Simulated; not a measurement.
# Nb2Sn2O7 (Fd-3m): the gap up the ladder of methods, part 2 of 2

Wanted: a ladder of band gaps for Nb2Sn2O7 (Fd-3m), from density functionals to G0W0.

Density functionals, hybrids and G0W0, plane waves, PAW. Known limits of the many-body steps: finite bands, screening cutoff and k mesh; no spin-orbit coupling in G0W0; screening cutoff under 40 eV in some runs.

So far. Step 5 (HSE06 on the 2×2×2 mesh): Over mesh and listed points the gap is 1.481 eV, from k = (0.500, 0.500, 0.500) to k = Γ. The least direct gap found is 1.726 eV, at k = (0.500, 0.500, 0.500). HSE06 against LDA: 1.481 − 0.939 = +0.542 eV. The runs also differ in mesh (4×4×4 and 2×2×2), so how much of this comes from the functional alone is not known. Step 6 (PBE0 on the 2×2×2 mesh): Over mesh and listed points the gap is 2.188 eV, from k = (0.500, 0.500, 0.500) to k = Γ.

In doubt: masses and optical values from hybrid runs of this build are listed as unsure (steps 8, 9), which bears on the screening that GW takes from such a start.

## 7. G0W0@LDA, 2×2×2 mesh, 929 empty bands, screening to 120 eV

G0W0 replaces the xc potential by a self-energy built once from the orbitals of the start. Levels are corrected in the window of bands that the input names, at points of the mesh.

This step: G0W0 on LDA, plane waves, PAW.

Contents of input.yaml:

```yaml
crystal:
  lattice:
    - [0.0, 5.380295, 5.380295]
    - [5.380295, 0.0, 5.380295]
    - [5.380295, 5.380295, 0.0]
  atoms:
    - { symbol: Nb, position: [0.125, 0.125, 0.125] }
    - { symbol: Nb, position: [0.625, 0.125, 0.125] }
    - { symbol: Nb, position: [0.125, 0.125, 0.625] }
    - { symbol: Nb, position: [0.125, 0.625, 0.125] }
    - { symbol: Sn, position: [0.625, 0.625, 0.125] }
    - { symbol: Sn, position: [0.625, 0.625, 0.625] }
    - { symbol: Sn, position: [0.125, 0.625, 0.625] }
    - { symbol: Sn, position: [0.625, 0.125, 0.625] }
    - { symbol: O, position: [0.061003, 0.438997, 0.061003] }
    - { symbol: O, position: [0.061003, 0.061003, 0.438997] }
    - { symbol: O, position: [0.811003, 0.188997, 0.811003] }
    - { symbol: O, position: [0.061003, 0.438997, 0.438997] }
    - { symbol: O, position: [0.188997, 0.811003, 0.188997] }
    - { symbol: O, position: [0.438997, 0.061003, 0.061003] }
    - { symbol: O, position: [0.188997, 0.188997, 0.811003] }
    - { symbol: O, position: [0.188997, 0.811003, 0.811003] }
    - { symbol: O, position: [0.75, 0.75, 0.75] }
    - { symbol: O, position: [0.811003, 0.188997, 0.188997] }
    - { symbol: O, position: [0.438997, 0.438997, 0.061003] }
    - { symbol: O, position: [0.811003, 0.811003, 0.188997] }
    - { symbol: O, position: [0.5, 0.5, 0.5] }
    - { symbol: O, position: [0.438997, 0.061003, 0.438997] }
kpoints:
  mp_grid: { grid: [2, 2, 2] }
hamiltonian:
  xc: lda
scf:
  occupations: { method: fixed }
gw:
  n_empty_bands: 929
  ecut_chi: 120.0
  qp_bands: [v4, c4]
  qp_kpoints: band_edges
  screening: { model: contour_deformation }
```

Run with:

```console
> dft run input.yaml --threads 24 --pin off --max-ram 82944MiB --backend cuda --events-out ev --progress --plain --runs-dir out --devices 1 --max-vram 78GiB
```

Numbers of over 12 decimals in the logs are rounded to 6 here.

Log:

```text
GPUs: using 1 of 1 available (devices: 1).
[...]
Crystal: 22 atoms, lattice volume = 311.493 Å³
Basis set: ecut = 420 eV, 6081 PW (Γ)
Bands: 118, of which v1, the nominal top of the filled ones, is band 96 counted from 1 (95 counted from 0)
Symmetry: 48 space group operations
[...]
k-points: 3 of 8
[...]
0    99     10.5377   -14.0016    -5.5947   -20.4339  0.7025    11.4531    11.3753  root
     0   100     10.5377   -14.0016    -5.5947   -20.4339  0.7025    11.4531    11.3753  root
[...]
2    97     10.4235   -13.1460    -5.3202   -19.2317  0.7056    11.2490    11.1890  root
     2    98     10.4235   -13.1460    -5.3202   -19.2317  0.7056    11.2490    11.1890  root
     2    99     10.6684   -13.7328    -5.4190   -19.9274  0.6959    11.5128    11.4440  root
     2   100     10.6684   -13.7328    -5.4190   -19.9274  0.6959    11.5128    11.4440  root
[key lines of the parts left out:]
SCF converged after 9 iterations
```

Wall time 5.4 s (1 × NVIDIA GB200 (shared by 2 runs) with 24 threads of Arm Neoverse V2, shared host); peak memory 2.1 GiB; 13 s of CPU time.

Numbers from this step:

```
bands summed                                    : 1025
RPA ε∞ on this mesh (eigenvalues)               : 14.42, 14.42, 14.42
plane waves in the screening matrix             : 941
G0W0 gap over the corrected points              : 1.607 eV
k of the valence top                            : 0, 0, -0.5
k of the conduction bottom                      : 0, 0, 0
starting gap on the mesh                        : 0.8796 eV
Z at the valence top                            : 0.7059
Z at the conduction bottom                      : 0.7074
least direct G0W0 gap over the corrected points : 1.766 eV
```

Over all 3 irreducible mesh points the G0W0 gap is 1.607 eV, from k = (0.000, 0.000, -0.500) to k = Γ. The LDA gap of this run on the mesh is 0.880 eV. The two states that bound the G0W0 gap lie that far apart at the start, so the correction of the gap is 1.607 − 0.880 = +0.727 eV.

## 8. G0W0@HSE06, 2×2×2 mesh, 432 empty bands, screening to 72 eV

This step: G0W0 on HSE06, plane waves, PAW.

Edit input.yaml of step 7 so:

```diff
@@ -31,3 +31,3 @@
 hamiltonian:
-  xc: lda
+  xc: hse06
 scf:
@@ -35,4 +35,4 @@
 gw:
-  n_empty_bands: 929
-  ecut_chi: 120.0
+  n_empty_bands: 432
+  ecut_chi: 72
   qp_bands: [v4, c4]
```

Log:

```text
GPUs: using 1 of 1 available (devices: 1).
[...]
Crystal: 22 atoms, lattice volume = 311.493 Å³
Basis set: ecut = 420 eV, 6081 PW (Γ)
Bands: 118, of which v1, the nominal top of the filled ones, is band 96 counted from 1 (95 counted from 0)
Symmetry: 48 space group operations
[...]
k-points: 3 of 8
[...]
0    98     10.8971   -13.5287    -4.7623   -18.8930  0.7546    11.5113    11.4991  root
     0    99     11.2489   -13.5171    -4.9917   -19.1051  0.7496    11.8579    11.8452  root
     0   100     11.2489   -13.5171    -4.9917   -19.1051  0.7496    11.8579    11.8452  root
[...]
2    97     11.1184   -12.8010    -4.7602   -18.0950  0.7522    11.6623    11.6521  root
     2    98     11.1184   -12.8010    -4.7602   -18.0950  0.7522    11.6623    11.6521  root
     2    99     11.3987   -13.1965    -4.8872   -18.6314  0.7450    11.9583    11.9464  root
     2   100     11.3987   -13.1965    -4.8872   -18.6314  0.7450    11.9583    11.9464  root
```

The job ended after 16 s (1 × NVIDIA GB200 (shared by 2 runs) with 24 threads; peak memory 2.1 GiB).

This step gave:

| Property | Result |
| --- | --- |
| bands summed | 528 |
| RPA ε∞ on this mesh (eigenvalues) | 8.092, 8.092, 8.092 |
| plane waves in the screening matrix | 411 |
| G0W0 gap over the corrected points | 1.711 eV |
| k of the valence top | 0, 0, -0.5 |
| k of the conduction bottom | 0, 0, 0 |
| starting gap on the mesh | 1.481 eV |
| Z at the valence top | 0.7574 |
| Z at the conduction bottom | 0.7546 |
| least direct G0W0 gap over the corrected points | 1.917 eV |

Over all 3 irreducible mesh points the G0W0 gap is 1.711 eV, from k = (0.000, 0.000, -0.500) to k = Γ. The HSE06 gap of this run on the mesh is 1.481 eV. The two states that bound the G0W0 gap lie that far apart at the start, so the correction of the gap is 1.711 − 1.481 = +0.230 eV. G0W0@HSE06 against G0W0@LDA with 528 bands (a further run, in the table below): 1.711 − 1.538 = +0.173 eV, with the same mesh, files and cutoffs, and both edges at the same k points. The program doubts an edge level of G0W0@LDA with 528 bands (2×2×2, soft_2 PAW).

## 9. G0W0@PBE0, 2×2×2 mesh, 432 empty bands, screening to 72 eV

This step: G0W0 on PBE0, plane waves, PAW.

Edit input.yaml of step 8 so:

```diff
@@ -31,3 +31,3 @@
 hamiltonian:
-  xc: hse06
+  xc: pbe0
 scf:
```

Log:

```text
GPUs: using 1 of 1 available (devices: 1).
[...]
Crystal: 22 atoms, lattice volume = 311.493 Å³
Basis set: ecut = 420 eV, 6081 PW (Γ)
Bands: 118, of which v1, the nominal top of the filled ones, is band 96 counted from 1 (95 counted from 0)
Symmetry: 48 space group operations
[...]
k-points: 3 of 8
[...]
0    98     11.2500   -13.5036    -4.5986   -18.4936  0.7791    11.6443    11.6414  root
     0    99     11.6058   -13.4974    -4.8139   -18.7022  0.7747    11.9997    11.9967  root
     0   100     11.6058   -13.4974    -4.8139   -18.7022  0.7747    11.9997    11.9967  root
[...]
2    97     11.4722   -12.7624    -4.5946   -17.6825  0.7780    11.7997    11.7977  root
     2    98     11.4722   -12.7624    -4.5946   -17.6825  0.7780    11.7997    11.7977  root
     2    99     11.7566   -13.1520    -4.7155   -18.2118  0.7721    12.1033    12.1009  root
     2   100     11.7566   -13.1520    -4.7155   -18.2118  0.7721    12.1033    12.1009  root
```

Run time: 17 s. Hardware: 1 × NVIDIA GB200 (shared by 2 runs) with 24 threads; peak memory 2 GiB; 97 s of CPU time.

Numbers from this step:

```yaml
bands_summed: 528
rpa_eps_infinity_on_this_mesh_eigenvalues: 6.696, 6.696, 6.696
plane_waves_in_the_screening_matrix: 411
g0w0_gap_over_the_corrected_points: 1.942 eV
k_of_the_valence_top: 0, 0, -0.5
k_of_the_conduction_bottom: 0, 0, 0
starting_gap_on_the_mesh: 2.188 eV
z_at_the_valence_top: 0.7805
z_at_the_conduction_bottom: 0.7791
least_direct_g0w0_gap_over_the_corrected_points: 2.149 eV
```

Over all 3 irreducible mesh points the G0W0 gap is 1.942 eV, from k = (0.000, 0.000, -0.500) to k = Γ. The PBE0 gap of this run on the mesh is 2.188 eV. The two states that bound the G0W0 gap lie that far apart at the start, so the correction of the gap is 1.942 − 2.188 = −0.246 eV. G0W0@PBE0 against G0W0@HSE06 with 528 bands: 1.942 − 1.711 = +0.231 eV, with the same mesh, files and cutoffs, and both edges at the same k points. The program's warnings for this run: coarse exchange mesh.

## 10. Gap and time by level

Each gap is the least one over the points named; times are wall times on shared hosts, not benchmarks. A G0W0 time includes the run's own self-consistent start. Runs with listed points see these and the mesh alone, so an edge that moves elsewhere is missed. Rows marked * are further runs, not shown as steps, whose inputs differ from the G0W0 step on the same start in the columns given; solver thresholds can differ too. Rows marked ? have an edge level that the program doubts. Symmetry makes (0.500, 0.500, 0.500) and (0.000, 0.000, -0.500) one point.

| level | mesh | files, cutoff | bands summed, screening | points | gap (eV) | valence top | conduction bottom | least direct gap (eV) | time |
| --- | --- | --- | --- | --- | --- | --- | --- | --- | --- |
| LDA | 4×4×4 | soft_2 PAW, 420 eV | - | mesh and path | 0.939 | (0.500, 0.500, 0.500) | Γ | 1.147 | 1.7 s |
| LDA+SOC | 4×4×4 | soft_2 PAW, 420 eV | - | mesh and listed points | 0.936 | (0.500, 0.500, 0.500) | Γ | 1.098 | 2.5 s |
| r2SCAN | 4×4×4 | soft_2 PAW, 500 eV | - | mesh and listed points | 0.994 | (0.500, 0.500, 0.500) | Γ | 1.214 | 1.9 s |
| HSE06 | 2×2×2 | soft_2 PAW, 420 eV | - | mesh and listed points | 1.481 | (0.500, 0.500, 0.500) | Γ | 1.726 | 7.8 s |
| PBE0 | 2×2×2 | soft_2 PAW, 420 eV | - | mesh and listed points | 2.188 | (0.500, 0.500, 0.500) | Γ | 2.435 | 9.9 s |
| G0W0@LDA* | 2×2×2 | soft_2 PAW, 420 eV | 248, 36 eV | all 3 irreducible mesh points | 1.891 | (0.000, 0.000, -0.500) | Γ | 2.000 | 1.9 s |
| G0W0@LDA*? | 2×2×2 | soft_2 PAW, 420 eV | 528, 72 eV | all 3 irreducible mesh points | 1.538 | (0.000, 0.000, -0.500) | Γ | 1.722 | 2.8 s |
| G0W0@LDA | 2×2×2 | soft_2 PAW, 420 eV | 1025, 120 eV | all 3 irreducible mesh points | 1.607 | (0.000, 0.000, -0.500) | Γ | 1.766 | 5.4 s |
| G0W0@HSE06 | 2×2×2 | soft_2 PAW, 420 eV | 528, 72 eV | all 3 irreducible mesh points | 1.711 | (0.000, 0.000, -0.500) | Γ | 1.917 | 16 s |
| G0W0@PBE0 | 2×2×2 | soft_2 PAW, 420 eV | 528, 72 eV | all 3 irreducible mesh points | 1.942 | (0.000, 0.000, -0.500) | Γ | 2.149 | 17 s |

Computed less measured, in eV, for the reports listed at the start; nothing is added to the computed values:

| row | computed (eV) | 2.6 eV (2022) |
| --- | --- | --- |
| LDA, gap | 0.939 | −1.661 |
| LDA+SOC, gap | 0.936 | −1.664 |
| r2SCAN, gap | 0.994 | −1.606 |
| HSE06, gap | 1.481 | −1.119 |
| PBE0, gap | 2.188 | −0.412 |
| G0W0@LDA (1025 bands, 2×2×2), gap | 1.607 | −0.993 |
| G0W0@HSE06, gap | 1.711 | −0.889 |
| G0W0@PBE0, gap | 1.942 | −0.658 |
| G0W0@LDA (1025 bands, 2×2×2), least direct gap | 1.766 | −0.834 |
| G0W0@HSE06, least direct gap | 1.917 | −0.683 |
| G0W0@PBE0, least direct gap | 2.149 | −0.451 |

## 11. Summary of results

| Quantity | Value |
| --- | --- |
| LDA, over mesh and path | 0.939 eV |
| LDA+SOC, over mesh and listed points | 0.936 eV |
| r2SCAN, over mesh and listed points | 0.994 eV |
| HSE06, over mesh and listed points | 1.481 eV |
| PBE0, over mesh and listed points | 2.188 eV |
| G0W0@LDA (1025 bands, 2×2×2), over all 3 irreducible mesh points | 1.607 eV |
| G0W0@HSE06, over all 3 irreducible mesh points | 1.711 eV |
| G0W0@PBE0, over all 3 irreducible mesh points | 1.942 eV |
| known limits | finite bands, screening cutoff and k mesh; no spin-orbit coupling in G0W0; screening cutoff under 40 eV in some runs |

**Reading.** The rows run from 0.936 eV (LDA+SOC) to 2.188 eV (PBE0). They differ in mesh, plane-wave cutoff, bands and screening cutoff of G0W0 and the points over which the gap was sought as well as in level, so only pairs that share these are like for like. LDA+SOC against LDA: 0.936 − 0.939 = −0.003 eV, with the same mesh, set of files (read in its fully relativistic form for the spin-orbit run) and cutoff, and both edges at the same k points. The spin-orbit run sees mesh and listed points alone, so its gap is an upper bound: the coupling can move an edge off these points, and the change over the zone, its sign included where it is small, is not known. PBE0 against HSE06: 2.188 − 1.481 = +0.707 eV, with the same mesh, files and cutoff, and both edges at the same k points. G0W0@HSE06 against G0W0@LDA with 528 bands: 1.711 − 1.538 = +0.173 eV, with the same mesh, files and cutoffs, and both edges at the same k points. The program doubts an edge level of G0W0@LDA with 528 bands (2×2×2, soft_2 PAW). G0W0@PBE0 against G0W0@HSE06 with 528 bands: 1.942 − 1.711 = +0.231 eV, with the same mesh, files and cutoffs, and both edges at the same k points. G0W0@LDA (1025 bands, 2×2×2) moves the gap of its own start on the mesh by 1.607 − 0.880 = +0.727 eV, between the same two levels. Both edges that LDA shows over mesh and path lie at k points where levels were corrected. Levels at other points were not corrected, so a lower G0W0 gap elsewhere in the zone is not ruled out. G0W0@HSE06 moves the gap of its own start on the mesh by 1.711 − 1.481 = +0.230 eV, between the same two levels. Both edges that HSE06 shows over mesh and listed points lie at k points where levels were corrected. Levels at other points were not corrected, so a lower G0W0 gap elsewhere in the zone is not ruled out. G0W0@PBE0 moves the gap of its own start on the mesh by 1.942 − 2.188 = −0.246 eV, between the same two levels. Both edges that PBE0 shows over mesh and listed points lie at k points where levels were corrected. Levels at other points were not corrected, so a lower G0W0 gap elsewhere in the zone is not ruled out. What spin-orbit coupling does to the G0W0 levels was not computed, so no sum with the G0W0 gap is formed. Against experiment, G0W0@LDA (1025 bands, 2×2×2) at 1.607 eV lies −0.993 eV from 2.6 eV (2022). The differences hold parts that these runs do not separate: finite bands, cutoffs and mesh, points of the zone that were not corrected, the start of G0W0, spin-orbit coupling missing from it, static nuclei, no electron-hole attraction, a cell that is not a measured one, and what each experiment reads as the gap. How much each gives is not known from the steps shown. For G0W0@LDA: from 248 bands and 36 eV to 1025 bands and 120 eV the gap moves by 1.607 − 1.891 = −0.284 eV (rung by rung 1.891, 1.538, 1.607 eV); bands and screening cutoff rise together, so their parts are not told apart. An edge row is in doubt in the run with 528 bands, so no limit is drawn and it is not known. The other G0W0 rows are shown at one basis each (528 bands), so their distance from the limit is not known here. For G0W0@PBE0: the program's warnings for this run: coarse exchange mesh. The G0W0 runs are scalar-relativistic. No pair of G0W0 runs that differ in the mesh alone is shown (2×2×2 is a supercell whose nearest images lie 15 Å apart), so the error from the mesh is not known here. G0W0@LDA runs of this series with other atomic data on the same mesh, not shown as steps, give 1.528 eV (hard PAW, 930 eV, 544 bands, screening to 72 eV; the table's row with the same empty bands and screening cutoff has 1.538 eV); where bands and cutoffs differ too, the part of the files is not isolated. The program doubts an edge level of G0W0@LDA with 544 bands (2×2×2, hard PAW). A screening cutoff under 40 eV is crude: G0W0@LDA with 248 bands at 36 eV.

[Paths, hosts, dates, memory and timing lines, banners, echoed tables and standing remarks are left out of the program output.]

[Logs are printed without paths, hosts, clocks, repeated set-up lines and the standing remarks that a program may print on its own settings, such as how far it seeks lower states.]

[Runs of the session that timed out or met a known fault of the program may be left out.]

[Cells called generated may have been cut or substituted from an entry of the Crystallography Open Database or the Materials Project.]

[Hosts, paths, dates, database ids (printed as entryN), source tags and the programs' standing remarks are cut or masked in the printed files.]

[Where an RPA ε∞ is given, it is that of the G0W0 mesh and is not shown converged in it. Names of k-points follow the symmetry that the program found, which can be lower than the space group named. Band edges on a path are those of the sampled points; other points can move an edge, and change direct to indirect where valleys lie close.]

[Hybrid gaps are those of their k-mesh and are not shown converged in it.]
